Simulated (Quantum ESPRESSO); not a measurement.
## Energy-loss spectra of SrO at finite momentum

What would EELS show for SrO at finite q? The cell comes from an older database entry, whose edges can differ from later determinations, mostly by under a per cent.

Program: Quantum ESPRESSO 7.5. Level of theory: DFT, PBE, plane waves with norm-conserving potentials (PseudoDojo), scalar-relativistic, Liouville-Lanczos linear response at finite momentum transfer. Results are calculated unless marked as measured.

Report form: the programs' logs are mostly left out.

The database entry behind the starting cell differs from later determinations by our own check (about 0.5 % short), so it need not match the best structure at ambient conditions.

### 1. Set-up

It takes space group Fm-3m (No. 225, cubic). Conventional cell: a = 5.133 Å, b = 5.133 Å, c = 5.133 Å, α = 90.00°, β = 90.00°, γ = 90.00°. Nearest to Sr lie 6 O at 2.57 Å. Nearest to O lie 6 Sr at 2.57 Å. Farther neighbours and most contacts between anions are not listed.

### 2. Ground state

First the ground state: is it a metal or has it a gap?

This step: DFT, PBE, plane waves with norm-conserving potentials (PseudoDojo), scalar-relativistic, ground state (Quantum ESPRESSO 7.5).

The input, scf.in:

```
&control
  calculation = 'scf'
  prefix = 'x'
  outdir = './tmp'
  pseudo_dir = './'
  verbosity = 'high'
/
&system
  ibrav = 0
  nat = 2
  ntyp = 2
  ecutwfc = 90
  occupations = 'smearing'
  smearing = 'fd'
  degauss = 0.003675
  nbnd = 12
/
&electrons
  conv_thr = 1e-09
  electron_maxstep = 100
/
ATOMIC_SPECIES
  Sr 1.0 Sr.upf
  O 1.0 O.upf
CELL_PARAMETERS angstrom
  0.000000000000 2.566300000000 2.566300000000
  2.566300000000 0.000000000000 2.566300000000
  2.566300000000 2.566300000000 0.000000000000
ATOMIC_POSITIONS crystal
  Sr 0.500000000000 0.500000000000 0.500000000000
  O 0.000000000000 0.000000000000 0.000000000000
K_POINTS automatic
  8 8 8 0 0 0
```

On the command line:

```
$ mpirun -n 4 pw.x -nk 4 -in scf.in
```

The job ended after 8.1 s (4 MPI ranks of Arm Neoverse V1, shared host; peak memory 0.07 GiB).

Read-outs, printed or worked out from the files:

```
total energy           : -101.8 Ry
gap on the k-mesh      : 3.320 eV
direct gap on the mesh : 3.394 eV
```

There is a gap, 3.32 eV on this mesh (points off the mesh can give less).

### 3. Ground state with the final occupations

With the gap or the metal settled, the ground state is repeated with the fitting occupations, and the later steps take its density.

scf.in: that of step 2 with these lines changed.

```diff
@@ -12,6 +12,3 @@
   ecutwfc = 90
-  occupations = 'smearing'
-  smearing = 'fd'
-  degauss = 0.003675
-  nbnd = 12
+  occupations = 'fixed'
 /
```

On the command line:

```
$ mpirun -n 4 pw.x -nk 4 -in scf.in
```

It took 9.4 s on 4 MPI ranks; peak memory 0.07 GiB; 37 s of CPU time.

### 4. Loss function, TDDFT

At finite momentum transfer the loss function −Im 1/ε shows plasmons and single-particle transitions.

This step: DFT, PBE, plane waves with norm-conserving potentials (PseudoDojo), scalar-relativistic, Liouville-Lanczos linear response at finite momentum transfer (Quantum ESPRESSO 7.5).

The input, eels.in:

```
&lr_input
  prefix = 'x'
  outdir = './tmp'
  restart = .false.
/
&lr_control
  calculator = 'lanczos'
  itermax = 300
  q1 = 0.17329
  q2 = 0.0
  q3 = 0.0
  approximation = 'TDDFT'
  pseudo_hermitian = .true.
/
```

The input, spectrum.in:

```
&lr_input
  prefix = 'x'
  outdir = './tmp'
  eels = .true.
  itermax0 = 300
  itermax = 20000
  extrapolation = 'osc'
  epsil = 0.02205
  units = 1
  start = 0.0
  end = 40
  increment = 0.08
/
```

On the command line:

```
$ mpirun -n 4 turbo_eels.x -nk 4 -in eels.in
$ turbo_spectrum.x -in spectrum.in
```

It took 4.5 min on 4 MPI ranks; peak memory 0.18 GiB; 18 min of CPU time.

Read-outs, printed or worked out from the files:

| Property | Result |
| --- | --- |
| f-sum rule violated by | 42.56 % |
| centre of weight of the strongest loss peak in the window | 32.38 eV |

|q| = 0.30 Å⁻¹. The momentum lies along (1.00, 0.00, 0.00); sum at mesh points, not converged in k. Table of loss function −Im 1/ε(q,E), q = 0.30 Å⁻¹ by energy loss; read off at these points:

energy loss (eV), loss function −Im 1/ε(q,E), q = 0.30 Å⁻¹ and a bar:
```
      0.0       0.00 
      1.0       0.00 
      2.0       0.00 
      3.0       0.00 
      4.0       0.01 
      5.0       0.01 
      6.0       0.02 
      7.0       0.05 #
      8.0       0.23 ####
      9.0       0.31 ######
     10.0       0.36 #######
     11.0       0.40 ########
     12.0       0.45 #########
     13.0       0.51 ##########
     14.0       0.56 ###########
     15.0       0.60 ############
     15.4       0.60 ############
     16.0       0.60 ############
     17.0       0.56 ###########
     18.0       0.50 ##########
     19.0       0.43 #########
     20.0       0.38 #######
     21.0       0.34 #######
     22.0       0.32 ######
     23.0       0.31 ######
     24.0       0.32 ######
     25.0       0.36 #######
     26.0       0.42 ########
     27.0       0.53 ##########
     28.0       0.70 ##############
     29.0       0.95 ###################
     30.0       1.26 #########################
     31.0       1.49 #############################
     31.5       1.52 ##############################
     32.0       1.50 ##############################
     33.0       1.34 ##########################
     34.0       1.16 #######################
     35.0       1.02 ####################
     36.0       0.92 ##################
     37.0       0.86 #################
     38.0       0.82 ################
     39.0       0.77 ###############
     40.0       0.71 ##############
```

### 5. Loss function, RPA

eels.in: that of step 4 with these lines changed.

```diff
@@ -11,3 +11,3 @@
   q3 = 0.0
-  approximation = 'TDDFT'
+  approximation = 'RPA_with_CLFE'
   pseudo_hermitian = .true.
```

spectrum.in is that of step 4.

Run time: 4.5 min. Hardware: 4 MPI ranks; peak memory 0.18 GiB; 18 min of CPU time.

Numbers from this step:

| Property | Result |
| --- | --- |
| f-sum rule violated by | 46.47 % |

|q| = 0.30 Å⁻¹. The momentum lies along (1.00, 0.00, 0.00); sum at mesh points, not converged in k. Loss function −Im 1/ε(q,E), q = 0.30 Å⁻¹ against energy loss; read off at these points:

```
energy loss (eV)  loss function −Im 1/ε(q,E), q = 0.30 Å⁻¹
             0.0                                         0
             1.0                                   0.00134
             2.0                                   0.00280
             3.0                                   0.00456
             4.0                                   0.00692
             5.0                                    0.0106
             6.0                                    0.0177
             7.0                                    0.0425
             8.0                                     0.206
             9.0                                     0.290
            10.0                                     0.336
            11.0                                     0.383
            12.0                                     0.440
            13.0                                     0.508
            14.0                                     0.577
            15.0                                     0.626
            15.7                                     0.636
            16.0                                     0.633
            17.0                                     0.592
            18.0                                     0.521
            19.0                                     0.446
            20.0                                     0.384
            21.0                                     0.338
            22.0                                     0.311
            23.0                                     0.300
            24.0                                     0.306
            25.0                                     0.332
            26.0                                     0.383
            27.0                                     0.471
            28.0                                     0.610
            29.0                                     0.814
            30.0                                      1.06
            31.0                                      1.27
            31.8                                      1.32
            32.0                                      1.31
            33.0                                      1.21
            34.0                                      1.07
            35.0                                     0.953
            36.0                                     0.872
            37.0                                     0.824
            38.0                                     0.795
            39.0                                     0.770
            40.0                                     0.731
```

The most distinct maxima of the loss function −Im 1/ε(q,E), q = 0.30 Å⁻¹ lie at 15.7 and 31.8 eV, the highest at 31.8 eV.

### 6. What came out

```json
{
 "centre of weight of the strongest loss peak in the window (loss function, TDDFT, q = 0.30 per Å)": "32.4 eV"
}
```

In words: At q = 0.30 Å⁻¹ the loss function has distinct maxima near 15.5 eV and 31.5 eV. Heights and fine structure depend on the k-mesh and the broadening typed, and on the length of the Lanczos chain. The window ends at 40 eV, and stronger loss can lie above it. Excitons are missing, and the PBE gap shifts the onset of loss.

[Machine, clock, banner and «Message from routine» lines are left out of the logs.]

[Logs are printed without paths, hosts, clocks, repeated set-up lines and the standing remarks that a program may print on its own settings, such as how far it seeks lower states.]

[Hosts, paths, dates, database ids (printed as entryN), source tags and the programs' standing remarks are cut or masked in the printed files.]
